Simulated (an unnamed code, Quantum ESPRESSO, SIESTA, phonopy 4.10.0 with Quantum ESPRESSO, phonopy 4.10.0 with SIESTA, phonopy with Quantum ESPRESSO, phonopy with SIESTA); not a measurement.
# GaSb (F-43m): what a setting does to phonons from forces

Aim: how the phonons of GaSb (F-43m) from displaced cells move with one setting.

Method: DFT LDA, plane waves, GBRV ultrasoft pseudopotentials (first level), in Quantum ESPRESSO 7.5.

The database entry behind the starting cell differs from later determinations by our own check (about 0.4 % long), so it need not match the best structure at ambient conditions.

## (1) The structure

The structure is cubic, space group F-43m (No. 216). The conventional cell has a = 6.118 Å, b = 6.118 Å, c = 6.118 Å, α = 90.00°, β = 90.00°, γ = 90.00°. Nearest to Ga lie 4 Sb at 2.65 Å. Nearest to Sb lie 4 Ga at 2.65 Å. Farther neighbours are not listed.

## (2) A probe with smearing

A cheap run with smearing and empty bands tells whether the crystal has a gap, which sets the smearing width and the k meshes later on.

This step: DFT LDA, scalar-relativistic, plane waves, PAW; PAW set soft_1 (unnamed code).

The input, input.yaml:

```yaml
crystal:
  lattice:
    - [0.0, 3.059, 3.059]
    - [3.059, 0.0, 3.059]
    - [3.059, 3.059, 0.0]
  atoms:
    - { symbol: Ga, position: [0.0, 0.0, 0.0] }
    - { symbol: Sb, position: [0.25, 0.25, 0.25] }
kpoints:
  mp_grid: { grid: [6, 6, 6] }
hamiltonian:
  xc: lda
  pseudopotentials: { kind: paw, paw: { folder: soft_1 }, xc_functional: pbe }
scf:
  occupations: { method: gaussian, width: 0.1 }
output:
  forces: true
  stress: true
  eigenvalues: true
```

Command:

```bash
dft run input.yaml --threads 4 --pin off --max-ram 9216MiB --backend cpu --events-out ev --progress --plain --runs-dir out
```

Numbers of over 12 decimals in the logs are rounded to 6 here.

Output:

```text
Engine: dft, aarch64-unknown-linux-gnu
Pseudopotentials: kind: paw
Pseudopotential: Ga, paw, valence charge 13, recommended cutoff 420 eV (normal), soft_1/Ga.paw
Pseudopotential: Sb, paw, valence charge 15, recommended cutoff 420 eV (normal), soft_1/Sb.paw
Functional definition: SPW92
  exchange = slater_x
  correlation = pw_c
Crystal: 2 atoms, lattice volume = 57.249 Å³
Basis set: ecut = 420 eV, 1139 PW (Γ)
Bands: 18, of which v1, the nominal top of the filled ones, is band 14 counted from 1 (13 counted from 0)
Symmetry: 24 space group operations
Space group: F-43m (ITA 216), of the structure as read, at distance tolerance 3.9e-5 Å
k-points: 16 of 216 (time reversal used)
Non-local potential: Ga, projectors of the file, l = 0: 2, l = 1: 2, l = 2: 3, l = 3: 1
Non-local potential: Sb, projectors of the file, l = 0: 2, l = 1: 2, l = 2: 2, l = 3: 1
[...]
E_ewald      = -2493.919138
  E_core_change = 2.287292  (= ΣΔE_core)
  E_smearing   = -0.000720  (= −TS)
  E_closure    = 0.000000  (closes the sum)
  Σ components = -10043.078404   (vs F -10043.078404, Δ=0.00e0)
--- Forces (eV/Å), atoms counted from 1 ---
  atom   1  Ga     0.00000000     0.00000000     0.00000000
  atom   2  Sb    -0.00000000     0.00000000     0.00000000
  max |Σ_I F_I| component: 2.40e-16 eV/Å
--- Stress (GPa, compression-positive) ---
       -1.642370      -0.000000      -0.000000
        0.000000      -1.642370       0.000000
       -0.000000       0.000000      -1.642370
  P = ⅓ Tr σ = -1.6424 GPa (-16.424 kbar)
--- Band table (eV; the first three rows and the last of 16) ---
  k-point 0: bands = [... 10 lower, -4.0303, 7.3302, 7.5065, 7.5065, 7.5065, 10.2761, 10.2761, 10.2761]
  k-point 1: bands = [... 10 lower, -3.7496, 4.7335, 7.1053, 7.1053, 8.4025, 10.8159, 10.8159, 11.3756]
  k-point 2: bands = [... 10 lower, -3.0024, 2.2828, 6.5638, 6.5638, 7.9791, 11.2660, 11.2660, 13.8238]
  k-point 15: bands = [... 10 lower, -1.5725, 0.7595, 4.3184, 4.4922, 10.0090, 10.2685, 13.5349, 13.5660]
[key lines of the parts left out:]
SCF converged after 7 iterations
Free energy (F): -10043.078404 eV
Fermi energy:    7.537050 eV
```

Run time: 0.63 s. Hardware: 4 threads of Arm Neoverse V1, shared host; peak memory 0.31 GiB; 1.9 s of CPU time.

Worked out from the results:

- pressure: -1.642 GPa
- volume per atom: 28.62 Å³
- gap on the k-mesh: 0 eV

No gap opens on this mesh, so smearing is kept; the start stands at -1.6 GPa.

## (3) Relaxing the cell, Quantum ESPRESSO LDA

A level has its own equilibrium cell, which is sought here; levels that aren't relaxed below take the first one's cell. Plane waves with GBRV ultrasoft potentials: the basis doesn't move with the atoms and converges with the cutoff.

This step: DFT LDA, plane waves, GBRV ultrasoft pseudopotentials (Quantum ESPRESSO 7.5).

The input, relax.py:

```python
import os
import numpy as np
from ase.io import read, write
from ase.calculators.espresso import Espresso, EspressoProfile
from ase.constraints import FixSymmetry
from ase.optimize import BFGS
from ase.filters import FrechetCellFilter

def calculator(label):
    return Espresso(profile=EspressoProfile(command='mpirun -n 4 pw.x -nk 4', pseudo_dir=os.path.abspath('pseudo')), directory=label,
                    pseudopotentials={'Ga': 'Ga.upf', 'Sb': 'Sb.upf'}, kpts=(12, 12, 12),
                    input_data=dict(ecutwfc=61.0, ecutrho=366.0, occupations='smearing', smearing='fd', degauss=0.00735, conv_thr=1e-10,
                                    mixing_beta=0.7, electron_maxstep=200, tprnfor=True, tstress=True))

atoms = read('POSCAR')
atoms.set_constraint(FixSymmetry(atoms, symprec=1e-3))
atoms.calc = calculator('relax')
opt = BFGS(FrechetCellFilter(atoms), trajectory='relax.traj')
if not opt.run(fmax=0.002, steps=80):
    raise RuntimeError('relaxation not converged')
print('cell', atoms.cell.cellpar().round(4), 'volume per atom', round(atoms.get_volume() / len(atoms), 4))
```

The input, POSCAR:

```
Ga Sb
 1.0000000000000000
     0.0000000000000000    3.0590000000000002    3.0590000000000002
     3.0590000000000002    0.0000000000000000    3.0590000000000002
     3.0590000000000002    3.0590000000000002    0.0000000000000000
 Ga  Sb 
   1   1
Direct
  0.0000000000000000  0.0000000000000000 -0.0000000000000000
  0.2500000000000001  0.2500000000000001  0.2499999999999999
```

Command:

```bash
python relax.py
```

Output:

```text
[clock times left out]
Step          Energy          fmax
BFGS:    0    -8157.465532        0.317117
BFGS:    1    -8157.469170        0.256862
BFGS:    2    -8157.475069        0.012882
BFGS:    3    -8157.475138        0.000559
cell [ 4.2768  4.2768  4.2768 60.     60.     60.    ] volume per atom 27.6571
```

Step by step:

```
step  energy less that of the first step (eV)  volume (Å³)
   1                                   0.0000        57.25
   2                                  -0.0036        56.86
   3                                  -0.0095        55.24
   4                                  -0.0096        55.31
```

```
conventional cell, symmetrised  before  after  change
                         a (Å)   6.118  6.048  -1.1 %
                         b (Å)   6.118  6.048  -1.1 %
                         c (Å)   6.118  6.048  -1.1 %
              volume (Å³/atom)   28.62  27.66  -3.4 %
```

The relaxed structure:

```
Ga Sb
1.0
     0.00000    3.02414    3.02414
     3.02414    0.00000    3.02414
     3.02414    3.02414    0.00000
Ga Sb
1 1
Direct
  0.00000 0.00000 0.00000
  0.25000 0.25000 0.25000
```

Numbers from this step:

```yaml
volume_per_atom: 27.66 Å³
```

The cutoff is raised for this step, since the stress converges more slowly than the forces and a low one would shrink the cell.

## (4) Forces on displaced atoms, Quantum ESPRESSO LDA (own cell)

At the zone centre all cells move alike, so single atoms of the unit cell are moved, by 0.02 Å along the few directions that symmetry leaves unlike. A plane-wave run of another program serves as the yardstick of the series.

The input, forces.py:

```python
import os
import numpy as np
from ase.io import read, write
from ase.calculators.espresso import Espresso, EspressoProfile
from glob import glob

def calculator(label):
    return Espresso(profile=EspressoProfile(command='mpirun -n 4 pw.x -nk 4', pseudo_dir=os.path.abspath('pseudo')), directory=label,
                    pseudopotentials={'Ga': 'Ga.upf', 'Sb': 'Sb.upf'}, kpts=(12, 12, 12),
                    input_data=dict(ecutwfc=45.0, ecutrho=270.0, occupations='smearing', smearing='fd', degauss=0.00735, conv_thr=1e-10,
                                    mixing_beta=0.7, electron_maxstep=200, tprnfor=True, tstress=False))

forces = []
for name in sorted(glob('POSCAR-*')):
    atoms = read(name, format='vasp')
    atoms.calc = calculator(name.replace('POSCAR', 'disp'))
    forces.append(atoms.get_forces())
    print(name, 'energy', round(atoms.get_potential_energy(), 6), 'eV  largest force', round(float(abs(forces[-1]).max()), 5), 'eV/A', flush=True)
np.save('forces.npy', np.array(forces))
```

The input, POSCAR:

```
Ga Sb
 1.0000000000000000
     0.0000000000000000    3.0241439000000021    3.0241439000000012
     3.0241439000000008    0.0000000000000000    3.0241439000000008
     3.0241439000000008    3.0241439000000012    0.0000000000000000
 Ga  Sb 
   1   1
Direct
  0.0000000000000000  0.0000000000000000 -0.0000000000000000
  0.2500000000000000  0.2500000000000000  0.2500000000000000
```

The input, displace.py:

```python
import phonopy
from phonopy.interface.calculator import read_crystal_structure, write_supercells_with_displacements

cell, info = read_crystal_structure('POSCAR', interface_mode='vasp')
ph = phonopy.Phonopy(cell, supercell_matrix=[1, 1, 1], primitive_matrix='P')
ph.generate_displacements(distance=0.02)
write_supercells_with_displacements('vasp', ph.supercell, ph.supercells_with_displacements)
ph.save('phonopy_disp.yaml')
print(len(ph.supercells_with_displacements), 'displaced supercells of', len(ph.supercell), 'atoms')
```

Command:

```bash
python displace.py
python forces.py
```

Output:

```text
POSCAR-001 energy -8157.447508 eV  largest force 0.11673 eV/A
POSCAR-002 energy -8157.447516 eV  largest force 0.11676 eV/A
```

The largest force component is 0.12 eV/Å. The forces are taken at 45 Ry, well under the cutoff of the relaxation, so they carry a larger basis error.

## (5) From forces to phonons, Quantum ESPRESSO LDA (own cell)

Forces over shifts give the constants, symmetry fills in the rest, and the drift of the forces is removed so that the acoustic modes vanish at Γ.

The input, phonons.py:

```python
import numpy as np
import phonopy

ph = phonopy.load('phonopy_disp.yaml', produce_fc=False, is_nac=False)
f = np.load('forces.npy')
ph.forces = f - f.mean(axis=1, keepdims=True)
ph.produce_force_constants()
ph.symmetrize_force_constants()
ph.run_qpoints([[0, 0, 0]])
print('THz', np.round(ph.qpoints.frequencies[0], 3))
ph.set_irreps([0, 0, 0], degeneracy_tolerance=0.05)
ph.show_irreps()
```

Command:

```bash
python phonons.py
```

Output:

```text
THz [-0.    -0.     0.     6.746  6.746  6.746]

-------------------------------
  Irreducible representations
-------------------------------
q-point: [0. 0. 0.]
Point group: -43m
Point group at q-point: -43m

Original rotation matrices:

     1         2         3         4         5         6
 --------  --------  --------  --------  --------  --------
  1  0  0   0  1  0   0  0  1  -1 -1 -1  -1 -1 -1   1  0  0
  0  1  0   0  0  1  -1 -1 -1   1  0  0   0  0  1  -1 -1 -1
  0  0  1  -1 -1 -1   1  0  0   0  1  0   0  1  0   0  0  1

     7         8         9        10        11        12
 --------  --------  --------  --------  --------  --------
  0  1  0   0  0  1  -1 -1 -1   1  0  0   0  1  0   0  0  1
  1  0  0   0  1  0   1  0  0   0  1  0   0  0  1  -1 -1 -1
 -1 -1 -1   1  0  0   0  0  1  -1 -1 -1   1  0  0   0  1  0

    13        14        15        16        17        18
 --------  --------  --------  --------  --------  --------
  1  0  0   0  1  0   0  0  1  -1 -1 -1   0  1  0   0  0  1
 -1 -1 -1   1  0  0   0  1  0   0  0  1  -1 -1 -1   1  0  0
  0  1  0   0  0  1  -1 -1 -1   1  0  0   0  0  1  -1 -1 -1

    19        20        21        22        23        24
 --------  --------  --------  --------  --------  --------
 -1 -1 -1   1  0  0   0  0  1  -1 -1 -1   1  0  0   0  1  0
  0  1  0   0  0  1   1  0  0   0  1  0   0  0  1  -1 -1 -1
  1  0  0   0  1  0   0  1  0   0  0  1  -1 -1 -1   1  0  0

Transformation matrix:

 0.000  0.500  0.500
-0.500 -0.500  0.000
 0.500  0.000  0.500

Rotation matrices after transformation matrix:

     E        S4        C2        S4        C2        sgd
 --------  --------  --------  --------  --------  --------
  1  0  0   0  1  0  -1  0  0   0 -1  0   1  0  0   0  1  0
  0  1  0  -1  0  0   0 -1  0   1  0  0   0 -1  0   1  0  0
  0  0  1   0  0 -1   0  0  1   0  0 -1   0  0 -1   0  0  1

    C2        sgd       C3        sgd       C3        S4
 --------  --------  --------  --------  --------  --------
 -1  0  0   0 -1  0   0  0  1   0  0 -1   0  0  1   0  0 -1
  0  1  0  -1  0  0   1  0  0   0  1  0  -1  0  0   0 -1  0
  0  0 -1   0  0  1   0  1  0  -1  0  0   0 -1  0   1  0  0

    C3        sgd       C3        S4        C3        S4
 --------  --------  --------  --------  --------  --------
  0  0 -1   0  0  1   0  0 -1   0  0  1   0  1  0  -1  0  0
  1  0  0   0  1  0  -1  0  0   0 -1  0   0  0  1   0  0 -1
  0 -1  0   1  0  0   0  1  0  -1  0  0   1  0  0   0  1  0

    C3        sgd       C3        sgd       C3        S4
 --------  --------  --------  --------  --------  --------
  0 -1  0   1  0  0   0 -1  0   1  0  0   0  1  0  -1  0  0
  0  0  1   0  0 -1   0  0 -1   0  0  1   0  0 -1   0  0  1
 -1  0  0   0 -1  0   1  0  0   0  1  0  -1  0  0   0 -1  0

Character table:

  1 (  -0.000): T2
    ( 3,   0.0) ( 1, 180.0) ( 1, 180.0) ( 1, 180.0) ( 1, 180.0) ( 1,   0.0)
    ( 1, 180.0) ( 1,   0.0) ( 0,   0.0) ( 1,   0.0) ( 0,   0.0) ( 1, 180.0)
    ( 0,   0.0) ( 1,   0.0) ( 0,   0.0) ( 1, 180.0) ( 0,   0.0) ( 1, 180.0)
    ( 0,   0.0) ( 1,   0.0) ( 0,   0.0) ( 1,   0.0) ( 0,   0.0) ( 1, 180.0)

  4 (   6.746): T2
    ( 3,   0.0) ( 1, 180.0) ( 1, 180.0) ( 1, 180.0) ( 1, 180.0) ( 1,   0.0)
    ( 1, 180.0) ( 1,   0.0) ( 0,   0.0) ( 1,   0.0) ( 0,   0.0) ( 1, 180.0)
    ( 0,   0.0) ( 1,   0.0) ( 0,   0.0) ( 1, 180.0) ( 0,   0.0) ( 1, 180.0)
    ( 0,   0.0) ( 1,   0.0) ( 0,   0.0) ( 1,   0.0) ( 0,   0.0) ( 1, 180.0)
```

Worked out from the results:

- highest optical zone-centre mode (no LO-TO term): 225.0 cm⁻¹
- lowest optical zone-centre mode: 225.0 cm⁻¹

No LO-TO term; unit eigenvectors of the mass-weighted matrix. The modes at Γ (shares of kinetic energy by element, %):

```
mode  frequency (cm⁻¹)  symmetry  Ga %  Sb %
   1               0.0        T2    36    64
   2               0.0        T2    36    64
   3               0.0        T2    36    64
   4             225.0        T2    64    36
   5             225.0        T2    64    36
   6             225.0        T2    64    36
```

Displacements in mode 6 (225.0 cm⁻¹), the largest set to 1:
```
Ga1  0.00  1.00  0.48
Sb2  0.00 -0.57 -0.27
```

The lowest optical mode at Γ lies at 225 cm⁻¹.

## (6) Forces on displaced atoms, cutoff 600 Ry

The cutoff sets the plane-wave basis or, with atomic orbitals, the real-space grid on which the energy ripples as atoms move; second derivatives magnify both errors, so it is scanned. Strictly confined atomic orbitals (TZP) keep the basis small; forces then carry an error of the basis and a ripple from the real-space grid.

This step: DFT LDA, numerical atomic orbitals (TZP), PseudoDojo norm-conserving pseudopotentials converted to PSML (SIESTA 5.4.2).

The input, forces.py:

```python
import os
import numpy as np
from ase.io import read, write
from ase.units import Rydberg
from ase.calculators.siesta import Siesta
from ase.calculators.siesta.parameters import Species
from glob import glob

def calculator(label):
    return Siesta(label='siesta', directory=label, command='mpirun -n 4 siesta < PREFIX.fdf > PREFIX.out', xc='PW92', basis_set='TZP',
                  energy_shift=0.002 * Rydberg, mesh_cutoff=600 * Rydberg, spin='non-polarized', pseudo_path=os.path.abspath('pseudo'), symlink_pseudos=True,
                  species=[Species(symbol=e, basis_set='TZP', pseudopotential=e + '.psml') for e in ['Ga', 'Sb']],
                  fdf_arguments={'kgrid.MonkhorstPack': ['12 0 0 0.0', '0 12 0 0.0', '0 0 12 0.0'], 'SCF.DM.Tolerance': 1e-6, 'MaxSCFIterations': 200, 'SCF.MustConverge': True,
                                 'ElectronicTemperature': '0.1 eV', 'SCF.Mixer.Weight': 0.2, 'SCF.Mixer.History': 8, 'Diag.ParallelOverK': True})

forces = []
for name in sorted(glob('POSCAR-*')):
    atoms = read(name, format='vasp')
    atoms.calc = calculator(name.replace('POSCAR', 'disp'))
    forces.append(atoms.get_forces())
    print(name, 'energy', round(atoms.get_potential_energy(), 6), 'eV  largest force', round(float(abs(forces[-1]).max()), 5), 'eV/A', flush=True)
np.save('forces.npy', np.array(forces))
```

POSCAR is that of step 4.

displace.py is that of step 4.

Command:

```bash
python displace.py
python forces.py
```

Output:

```text
POSCAR-001 energy -4546.753945 eV  largest force 0.12534 eV/A
POSCAR-002 energy -4546.75394 eV  largest force 0.12539 eV/A
```

Hardware: 4 MPI ranks.

The largest force component is 0.13 eV/Å.

## (7) From forces to phonons, cutoff 600 Ry

phonons.py is that of step 5.

Command:

```bash
python phonons.py
```

Output:

```text
THz [0.    0.    0.    6.989 6.989 6.989]

-------------------------------
  Irreducible representations
-------------------------------
q-point: [0. 0. 0.]
Point group: -43m
Point group at q-point: -43m

Original rotation matrices:

     1         2         3         4         5         6
 --------  --------  --------  --------  --------  --------
  1  0  0   0  1  0   0  0  1  -1 -1 -1  -1 -1 -1   1  0  0
  0  1  0   0  0  1  -1 -1 -1   1  0  0   0  0  1  -1 -1 -1
  0  0  1  -1 -1 -1   1  0  0   0  1  0   0  1  0   0  0  1

     7         8         9        10        11        12
 --------  --------  --------  --------  --------  --------
[...]
13        14        15        16        17        18
 --------  --------  --------  --------  --------  --------
[...]
19        20        21        22        23        24
[...]
Transformation matrix:

 0.000  0.500  0.500
-0.500 -0.500  0.000
 0.500  0.000  0.500

Rotation matrices after transformation matrix:

     E        S4        C2        S4        C2        sgd
[...]
C2        sgd       C3        sgd       C3        S4
[...]
C3        sgd       C3        S4        C3        S4
 --------  --------  --------  --------  --------  --------
[...]
C3        sgd       C3        sgd       C3        S4
 --------  --------  --------  --------  --------  --------
[...]
0  0  1   0  0 -1   0  0 -1   0  0  1   0  0 -1   0  0  1
 -1  0  0   0 -1  0   1  0  0   0  1  0  -1  0  0   0 -1  0

Character table:

  1 (  -0.000): T2
    ( 3,   0.0) ( 1, 180.0) ( 1, 180.0) ( 1, 180.0) ( 1, 180.0) ( 1,   0.0)
    ( 1, 180.0) ( 1,   0.0) ( 0,   0.0) ( 1,   0.0) ( 0,   0.0) ( 1, 180.0)
    ( 0,   0.0) ( 1,   0.0) ( 0,   0.0) ( 1, 180.0) ( 0,   0.0) ( 1, 180.0)
[...]
4 (   6.989): T2
[...]
( 0,   0.0) ( 1,   0.0) ( 0,   0.0) ( 1, 180.0) ( 0,   0.0) ( 1, 180.0)
    ( 0,   0.0) ( 1,   0.0) ( 0,   0.0) ( 1,   0.0) ( 0,   0.0) ( 1, 180.0)
```

The highest optical mode goes from 225 cm⁻¹ in the first run to 233 cm⁻¹ in the same cell.

## (8) Side by side: Quantum ESPRESSO LDA GBRV ultrasoft 45 (own cell) and SIESTA LDA TZP, grid 600 Ry

Both runs label their modes, so like is set beside like.

Numbers from this step:

```yaml
root_mean_square_difference: 8.09 cm⁻¹
largest_difference: 8.09 cm⁻¹
```

Optical modes, paired by symmetry label. Frequencies side by side, by row:

```
q (reciprocal lattice)  mode  Quantum ESPRESSO LDA GBRV ultrasoft 45 (own cell) (cm⁻¹)  SIESTA LDA TZP, grid 600 Ry (cm⁻¹)
                 0 0 0     4                                                       225                               233.1
                 0 0 0     5                                                       225                               233.1
                 0 0 0     6                                                       225                               233.1
```

The largest difference on the solved modes is 8.1 cm⁻¹, 3.6 % of the first level's highest frequency, on a mode that goes from 225 to 233 cm⁻¹.

## (9) Forces on displaced atoms, cutoff 80 Ry

Edit forces.py of step 6 so:

```diff
@@ -10,3 +10,3 @@
     return Siesta(label='siesta', directory=label, command='mpirun -n 4 siesta < PREFIX.fdf > PREFIX.out', xc='PW92', basis_set='TZP',
-                  energy_shift=0.002 * Rydberg, mesh_cutoff=600 * Rydberg, spin='non-polarized', pseudo_path=os.path.abspath('pseudo'), symlink_pseudos=True,
+                  energy_shift=0.002 * Rydberg, mesh_cutoff=80 * Rydberg, spin='non-polarized', pseudo_path=os.path.abspath('pseudo'), symlink_pseudos=True,
                   species=[Species(symbol=e, basis_set='TZP', pseudopotential=e + '.psml') for e in ['Ga', 'Sb']],
```

POSCAR is that of step 6.

displace.py is that of step 6.

Command:

```bash
python displace.py
python forces.py
```

Output:

```text
POSCAR-001 energy -4546.795428 eV  largest force 0.30351 eV/A
POSCAR-002 energy -4546.796837 eV  largest force 0.20671 eV/A
```

Hardware: 4 MPI ranks.

The largest force components lie between 0.21 and 0.30 eV/Å. Moving one of two atoms equals moving the other the opposite way, so to first order the two forces should match; they don't, which points to a grid ripple or an electronic state that jumps, and the modes from them can't be trusted. The forces don't sum to zero: up to 0.18 eV/Å is left over, a ripple of the grid that the frequencies inherit.

(Continued in part 2 of 2.)

[Host names and launcher messages were left out of these logs when they were recorded.]

[Logs are printed without paths, hosts, clocks, repeated set-up lines and the standing remarks that a program may print on its own settings, such as how far it seeks lower states.]

[Hosts, paths, dates, database ids (printed as entryN), source tags and the programs' standing remarks are cut or masked in the printed files.]
